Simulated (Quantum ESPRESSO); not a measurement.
# BP (F-43m): modes at Γ and the response to a field, part 2 of 2

Which modes does BP (F-43m) have at the zone centre?

Quantum ESPRESSO 7.5; DFT LDA, scalar-relativistic, plane waves, PseudoDojo norm-conserving pseudopotentials.

So far. Step 2 (A first look): A gap of 1.3 eV opens on this mesh, so the crystal is taken as an insulator; the start stands at -5.4 GPa. Step 4 (Self-consistent run for the response): The cell stands at -0.01 GPa, close enough for phonons. The relaxed cell has a = 4.487 Å (conventional setting).

## Step 5: Zone-centre response

At q = 0 one unit cell holds all displacements; symmetry groups them into irreducible representations that are solved one by one. The response to a field gives ε∞ and the Born charges, which polar modes need.

ph.in reads:

```
phonons
 &inputph
    prefix='x',
    outdir='./tmp',
    fildyn='g.dyn',
    tr2_ph=1.0d-18,
    epsil=.true.,
 /
0.000000000000 0.000000000000 0.000000000000
```

Started as:

```
$ OMP_NUM_THREADS=1 mpirun -n 4 ph.x -nk 4 -in ph.in > ph.out
```

The log of the run:

```text
[banners, grids, parts of the stress and lines that vanish by symmetry left out]
[banner, memory and clock lines left out]
Program PHONON v.7.5

     ./tmp/x.save/

     IMPORTANT: XC functional enforced from input :
     Exchange-correlation= PW
                           (   1   4   0   0   0   0   0)
     Any further DFT definition will be discarded
     Please, verify this is what you really want

     G-vector sticks info

     Reading collected, re-writing distributed wavefunctions in ./tmp/

     Number and degeneracy of irreps per q-point
       N         xq(1)         xq(2)         xq(3)   N irreps
       1   0.000000000   0.000000000   0.000000000       2
        3   3

     Calculation of q =    0.0000000   0.0000000   0.0000000

     phonons

     bravais-lattice index     =            0
     lattice parameter (alat)  =       5.9958  a.u.
     unit-cell volume          =     152.4179 (a.u.)^3
     number of atoms/cell      =            2
     number of atomic types    =            2
     kinetic-energy cut-off    =      84.0000  Ry
     charge density cut-off    =     336.0000  Ry
     convergence threshold     =      1.0E-18
     beta                      =       0.7000
     number of iterations used =            4
     Exchange-correlation= PW
                           (   1   4   0   0   0   0   0)

     celldm(1)=    5.99584  celldm(2)=    0.00000  celldm(3)=    0.00000
     celldm(4)=    0.00000  celldm(5)=    0.00000  celldm(6)=    0.00000

     crystal axes: (cart. coord. in units of alat)
               a(1) = ( -0.7071  0.0000  0.7071 )
               a(2) = (  0.0000  0.7071  0.7071 )
               a(3) = ( -0.7071  0.7071  0.0000 )

     reciprocal axes: (cart. coord. in units 2 pi/alat)
               b(1) = ( -0.7071 -0.7071  0.7071 )
               b(2) = (  0.7071  0.7071  0.7071 )
               b(3) = ( -0.7071  0.7071 -0.7071 )

     Atoms inside the unit cell:

     Cartesian axes

     site n.  atom      mass           positions (alat units)
        1  B      10.8100   tau(    1) = (    0.00000    0.00000    0.00000  )
        2  P      30.9738   tau(    2) = (   -0.35355    0.35355    0.35355  )

     Computing dynamical matrix for
                    q = (   0.0000000   0.0000000   0.0000000 )

     25 Sym.Ops. (with q -> -q+G )

     G cutoff =  305.9710  (  15905 G-vectors)     FFT grid: ( 36, 36, 36)
     number of k points=    72
                       cart. coord. in units 2pi/alat
        k(    1) = (   0.0000000   0.0000000   0.0000000), wk =   0.0011574
        k(    2) = (  -0.0589256   0.0589256  -0.0589256), wk =   0.0092593
        k(    3) = (  -0.1178511   0.1178511  -0.1178511), wk =   0.0092593
        [... further k-points left out ...]

     PseudoPot. # 1 for B  read from file:
     ./pseudo/B.upf
     Pseudo is Norm-conserving + core correction, Zval =  3.0
     Using radial grid of 1498 points,  4 beta functions with:
                l(1) =   0
                l(2) =   0
                l(3) =   1
                l(4) =   1

     PseudoPot. # 2 for P  read from file:
     ./pseudo/P.upf
     Pseudo is Norm-conserving + core correction, Zval =  5.0
     Using radial grid of 1298 points,  6 beta functions with:
                l(1) =   0
                l(2) =   0
                l(3) =   1
                l(4) =   1
                l(5) =   2
                l(6) =   2

     Mode symmetry, T_d (-43m)  point group:

     Electric field:
     Dielectric constant
     Born effective charges as d Force / d E

     Atomic displacements:
     There are    2 irreducible representations

     Representation     1      3 modes -  To be done

     Representation     2      3 modes -  To be done

     Alpha used in Ewald sum =   2.8000

     Electric Fields Calculation

      iter #   1   av.it.:   6.8
      thresh= 1.000E-02 alpha_mix =  0.700 |ddv_scf|^2 =  1.155E-07

      iter #   2   av.it.:  11.7
      thresh= 3.399E-05 alpha_mix =  0.700 |ddv_scf|^2 =  2.127E-09

      iter #   3   av.it.:  11.8
      thresh= 4.612E-06 alpha_mix =  0.700 |ddv_scf|^2 =  4.839E-11

      iter #   4   av.it.:  12.0
      thresh= 6.957E-07 alpha_mix =  0.700 |ddv_scf|^2 =  2.365E-13

      iter #   5   av.it.:  11.3
      thresh= 4.864E-08 alpha_mix =  0.700 |ddv_scf|^2 =  1.157E-14

      iter #   6   av.it.:  11.4
      thresh= 1.076E-08 alpha_mix =  0.700 |ddv_scf|^2 =  4.655E-17

      iter #   7   av.it.:  11.6
      thresh= 6.823E-10 alpha_mix =  0.700 |ddv_scf|^2 =  1.034E-18

      iter #   8   av.it.:  11.7
      thresh= 1.017E-10 alpha_mix =  0.700 |ddv_scf|^2 =  2.951E-21

     End of electric fields calculation

          Dielectric constant in cartesian axis

          (       9.159297068      -0.000000000       0.000000000 )
          (      -0.000000000       9.159297068       0.000000000 )
          (      -0.000000000       0.000000000       9.159297068 )

          Effective charges (d Force / dE) in cartesian axis without acoustic sum rule applied (asr)

           atom    1  B     Mean Z*:       -0.64515
      Ex  (       -0.64515       -0.00000       -0.00000 )
      Ey  (       -0.00000       -0.64515        0.00000 )
      Ez  (       -0.00000        0.00000       -0.64515 )
           atom    2  P     Mean Z*:        0.64151
      Ex  (        0.64151       -0.00000       -0.00000 )
      Ey  (       -0.00000        0.64151        0.00000 )
      Ez  (       -0.00000        0.00000        0.64151 )

          Effective charges Sum: Mean:       -0.00364
             -0.00364       -0.00000       -0.00000
             -0.00000       -0.00364        0.00000
             -0.00000        0.00000       -0.00364

          Effective charges (d Force / dE) in cartesian axis with asr applied:
           atom    1  B     Mean Z*:       -0.64333
      E*x (       -0.64333       -0.00000        0.00000 )
      E*y (        0.00000       -0.64333        0.00000 )
      E*z (        0.00000       -0.00000       -0.64333 )
           atom    2  P     Mean Z*:        0.64333
      E*x (        0.64333        0.00000       -0.00000 )
      E*y (       -0.00000        0.64333       -0.00000 )
      E*z (       -0.00000        0.00000        0.64333 )

     Representation #   1 modes #   1   2   3

     Self-consistent Calculation

      iter #   1   av.it.:   6.7
      thresh= 1.000E-02 alpha_mix =  0.700 |ddv_scf|^2 =  4.138E-08

      iter #   2   av.it.:  11.8
      thresh= 2.034E-05 alpha_mix =  0.700 |ddv_scf|^2 =  9.421E-10

      iter #   3   av.it.:  11.8
      thresh= 3.069E-06 alpha_mix =  0.700 |ddv_scf|^2 =  6.042E-11

      iter #   4   av.it.:  11.5
      thresh= 7.773E-07 alpha_mix =  0.700 |ddv_scf|^2 =  1.533E-13

      iter #   5   av.it.:  11.6
      thresh= 3.915E-08 alpha_mix =  0.700 |ddv_scf|^2 =  5.701E-15

      iter #   6   av.it.:  12.0
      thresh= 7.550E-09 alpha_mix =  0.700 |ddv_scf|^2 =  1.402E-17

      iter #   7   av.it.:  11.9
      thresh= 3.745E-10 alpha_mix =  0.700 |ddv_scf|^2 =  5.870E-19

     End of self-consistent calculation

     Convergence has been achieved

     Representation #   2 modes #   4   5   6

     Self-consistent Calculation

      iter #   1   av.it.:   7.0
      thresh= 1.000E-02 alpha_mix =  0.700 |ddv_scf|^2 =  4.173E-08

      iter #   2   av.it.:  12.1
      thresh= 2.043E-05 alpha_mix =  0.700 |ddv_scf|^2 =  1.650E-10

      iter #   3   av.it.:  12.1
      thresh= 1.285E-06 alpha_mix =  0.700 |ddv_scf|^2 =  1.002E-11

      iter #   4   av.it.:  12.1
      thresh= 3.165E-07 alpha_mix =  0.700 |ddv_scf|^2 =  6.760E-14

      iter #   5   av.it.:  12.1
      thresh= 2.600E-08 alpha_mix =  0.700 |ddv_scf|^2 =  1.670E-15

      iter #   6   av.it.:  12.2
      thresh= 4.087E-09 alpha_mix =  0.700 |ddv_scf|^2 =  7.052E-18

      iter #   7   av.it.:  11.9
      thresh= 2.656E-10 alpha_mix =  0.700 |ddv_scf|^2 =  2.753E-19

     End of self-consistent calculation

     Convergence has been achieved

     Number of q in the star =    1
     List of q in the star:
          1   0.000000000   0.000000000   0.000000000

          Dielectric constant in cartesian axis

          (       9.159297068      -0.000000000       0.000000000 )
          (      -0.000000000       9.159297068       0.000000000 )
          (      -0.000000000       0.000000000       9.159297068 )

          Effective charges (d Force / dE) in cartesian axis without acoustic sum rule applied (asr)

           atom    1  B     Mean Z*:       -0.64515
      Ex  (       -0.64515       -0.00000       -0.00000 )
      Ey  (       -0.00000       -0.64515        0.00000 )
      Ez  (       -0.00000        0.00000       -0.64515 )
           atom    2  P     Mean Z*:        0.64151
      Ex  (        0.64151       -0.00000       -0.00000 )
      Ey  (       -0.00000        0.64151        0.00000 )
      Ez  (       -0.00000        0.00000        0.64151 )

          Effective charges Sum: Mean:       -0.00364
             -0.00364       -0.00000       -0.00000
             -0.00000       -0.00364        0.00000
             -0.00000        0.00000       -0.00364

          Effective charges (d Force / dE) in cartesian axis with asr applied:
           atom    1  B     Mean Z*:       -0.64333
      E*x (       -0.64333       -0.00000        0.00000 )
      E*y (        0.00000       -0.64333        0.00000 )
      E*z (        0.00000       -0.00000       -0.64333 )
           atom    2  P     Mean Z*:        0.64333
      E*x (        0.64333        0.00000       -0.00000 )
      E*y (       -0.00000        0.64333       -0.00000 )
      E*z (       -0.00000        0.00000        0.64333 )

     Diagonalizing the dynamical matrix

     q = (    0.000000000   0.000000000   0.000000000 )

 **************************************************************************
     freq (    1) =      -0.015878 [THz] =      -0.529625 [cm-1]
     freq (    2) =      -0.015878 [THz] =      -0.529625 [cm-1]
     freq (    3) =      -0.015878 [THz] =      -0.529625 [cm-1]
     freq (    4) =      24.617863 [THz] =     821.163523 [cm-1]
     freq (    5) =      24.617863 [THz] =     821.163523 [cm-1]
     freq (    6) =      24.617863 [THz] =     821.163523 [cm-1]
 **************************************************************************

     Mode symmetry, T_d (-43m)  point group:

     freq (   1-   3) =         -0.5  [cm-1]   --> T_2  G_15 P_4   I+R
     freq (   4-   6) =        821.2  [cm-1]   --> T_2  G_15 P_4   I+R
```

Wall time 1.8 min (4 MPI ranks of Arm Neoverse N1, shared host).

This step gave:

* miss of the charge sum rule: 0.003640 e
* largest acoustic frequency at the zone centre before the sum rule: -0.53 cm⁻¹
* highest optical zone-centre mode (no LO-TO term): 821.2 cm⁻¹
* lowest optical zone-centre mode: 821.2 cm⁻¹
* mean high-frequency dielectric constant: 9.159
* largest Born charge in size (third of the trace): 0.6452 e

Born charge (rows field, columns displacement), before the sum rule (e), principal values of the symmetric part by kind of site:

```csv
atom,atoms with these values,low,middle,high,mean
B1,1,-0.6452,-0.6452,-0.6452,-0.6452
P2,1,0.6415,0.6415,0.6415,0.6415
```

In full for B1:

```
-0.6452  0.0000  0.0000
 0.0000 -0.6452  0.0000
 0.0000  0.0000 -0.6452
```

High-frequency dielectric tensor:

```
9.16 0.00 0.00
0.00 9.16 0.00
0.00 0.00 9.16
```

The acoustic modes at Γ come out as far as 0.5 cm⁻¹ from zero, where they should vanish, a small numerical error; the Born charges miss their sum rule by 0.0036 e, which is good.

## Step 6: Modes with the sum rule

A rigid shift of the crystal must cost nothing, but grids and finite bases break this; the acoustic sum rule is imposed before the matrix is diagonalised again. With Born charges the intensities follow, and the static dielectric tensor.

dynmat.in reads:

```
 &input
    fildyn='g.dyn',
    asr='simple',
    fileig='dynmat.eig',
    lperm=.true.,
 /
```

Started as:

```
$ dynmat.x -in dynmat.in > dynmat.out
```

The log of the run:

```text
[banner, memory and clock lines left out]
Program DYNMAT v.7.5

     Reading Dynamical Matrix from file g.dyn
     ...Force constants read
     ...epsilon and Z* read
     A direction for q was not specified:TO-LO splitting will be absent

     Polarizability (A^3 units)
     multiply by 0.268834 for Clausius-Mossotti correction
        14.665007   -0.000000   -0.000000
        -0.000000   14.665007    0.000000
         0.000000    0.000000   14.665007

     IR activities are in (D/A)^2/amu units

# mode   [cm-1]    [THz]      IR
    1     -0.00   -0.0000    0.0000
    2      0.00    0.0000    0.0000
    3      0.00    0.0000    0.0000
    4    821.16   24.6179    1.1916
    5    821.16   24.6179    1.1916
    6    821.16   24.6179    1.1916

Electronic dielectric permittivity tensor (relative, adimensional)
         9.159297   -0.000000   -0.000000
        -0.000000    9.159297    0.000000
         0.000000    0.000000    9.159297

 ... with zone-center polar mode contributions
         9.326166    0.000000    0.000000
         0.000000    9.326166    0.000000
         0.000000    0.000000    9.326166
```

Elapsed: 0.5 s, on 1 thread.

Read from the output:

| Item | Value |
| --- | --- |
| mean static dielectric constant | 9.326 |

Unit eigenvectors of the mass-weighted matrix after the sum rule; no LO-TO term. The modes at Γ (shares of kinetic energy by element, %):

```csv
mode,frequency (cm⁻¹),symmetry,B %,P %
1,0.0,acoustic,26,74
2,0.0,acoustic,26,74
3,0.0,acoustic,26,74
4,821.2,T2,74,26
5,821.2,T2,74,26
6,821.2,T2,74,26
```

Displacements in mode 5 (821.2 cm⁻¹), the largest set to 1:
```
B1   0.00  0.00  1.00
P2   0.00  0.00 -0.35
```

Degenerate modes summed, no LO-TO term. Lines of the infrared spectrum (strongest = 100):

```csv
position (cm⁻¹),lines merged,label,"IR intensity, relative"
821,3,T2,100
```

Static dielectric tensor (ions relaxed, fixed cell):

```
9.33 0.00 0.00
0.00 9.33 0.00
0.00 0.00 9.33
```

The rule moves no optical mode by more than 0.1 cm⁻¹.

## Step 7: The LO-TO splitting (1 0 0)

A longitudinal polar mode sets up a macroscopic field that stiffens it; the term hangs on the direction from which q goes to zero.

dynmat.in reads:

```
 &input
    fildyn='g.dyn',
    asr='simple',
    fileig='dynmat.eig',
    q(1)=1.0,
    q(2)=0.0,
    q(3)=0.0,
 /
```

Started as:

```
$ dynmat.x -in dynmat.in > dynmat.out
```

The log of the run:

```text
[banner, memory and clock lines left out]
Program DYNMAT v.7.5

     Reading Dynamical Matrix from file g.dyn
     ...Force constants read
     ...epsilon and Z* read

     Polarizability (A^3 units)
     multiply by 0.268834 for Clausius-Mossotti correction
        14.665007   -0.000000   -0.000000
        -0.000000   14.665007    0.000000
         0.000000    0.000000   14.665007

     IR activities are in (D/A)^2/amu units

# mode   [cm-1]    [THz]      IR
    1     -0.00   -0.0000    0.0000
    2     -0.00   -0.0000    0.0000
    3      0.00    0.0000    0.0000
    4    821.16   24.6179    1.1916
    5    821.16   24.6179    1.1916
    6    828.61   24.8411    1.1916
```

Elapsed: 0.48 s, on 1 thread.

Read from the output:

| Property | Result |
| --- | --- |
| highest mode moved by the LO-TO term | 828.6 cm⁻¹ |

Zone-centre frequencies as printed; negative means imaginary. Modes:

```csv
mode,frequency (cm⁻¹)
1,0
2,0
3,0
4,821.2
5,821.2
6,828.6
```

The field moves one mode, from 821 to 829 cm⁻¹; the others stay.

## Step 8: Summary of results

```yaml
space_group_after_relaxation: F-43m
volume_per_atom: 11.3 Å³
gap_on_the_k_mesh: 1.16 eV
highest_optical_zone_centre_mode_no_lo_to_term: 821.2 cm⁻¹
highest_mode_moved_by_the_lo_to_term: 828.6 cm⁻¹
mean_high_frequency_dielectric_constant: 9.16
largest_born_charge_in_size_third_of_the_trace: 0.645 e
mean_static_dielectric_constant: 9.33
imaginary_optical_modes_at_the_zone_centre_no_q_mesh_in_this_session: none
```

At the LDA level the optical modes of BP (F-43m) at the zone centre (no LO-TO term) lie at 821 cm⁻¹. Along the directions run, the highest mode that the macroscopic field moves lies at 829 cm⁻¹. Lattice motion raises the mean dielectric constant from 9.159 to 9.326. The Lyddane-Sachs-Teller relation holds: (ωLO/ωTO)² is 1.02 and ε₀/ε∞ is 1.02. These are harmonic frequencies at zero temperature: anharmonic shifts and linewidths and thermal expansion are left out.

Computed beside measured:

```
                                      quantity  measured  LDA PseudoDojo norm-conserving, Quantum ESPRESSO
                        lattice constant a (Å)    4.5383                                    4.487 (-1.1 %)
Raman mode, TO at Gamma (T2), ambient … (cm⁻¹)       794                                      821 (+3.4 %)
```

Measured values from arxiv:1906.04101 (2019) and arxiv:1505.05714 (2015).

Verdict: The lattice constant a is off by -1.1 %: fair agreement. The Raman mode is off by +3.4 %: fair agreement. The grades are ours: good and fair within 0.7 and 1.5 % for the lattice constant a and 3 and 7 % for the Raman mode. Zero-point motion and thermal expansion (measured at up to 300 K) are not in the computed lattice constants and Raman mode.

[Host names and launcher messages were left out of these logs when they were recorded.]

[Logs are printed without paths, hosts, clocks, repeated set-up lines and the standing remarks that a program may print on its own settings, such as how far it seeks lower states.]

[Hosts, paths, dates, database ids (printed as entryN), source tags and the programs' standing remarks are cut or masked in the printed files.]
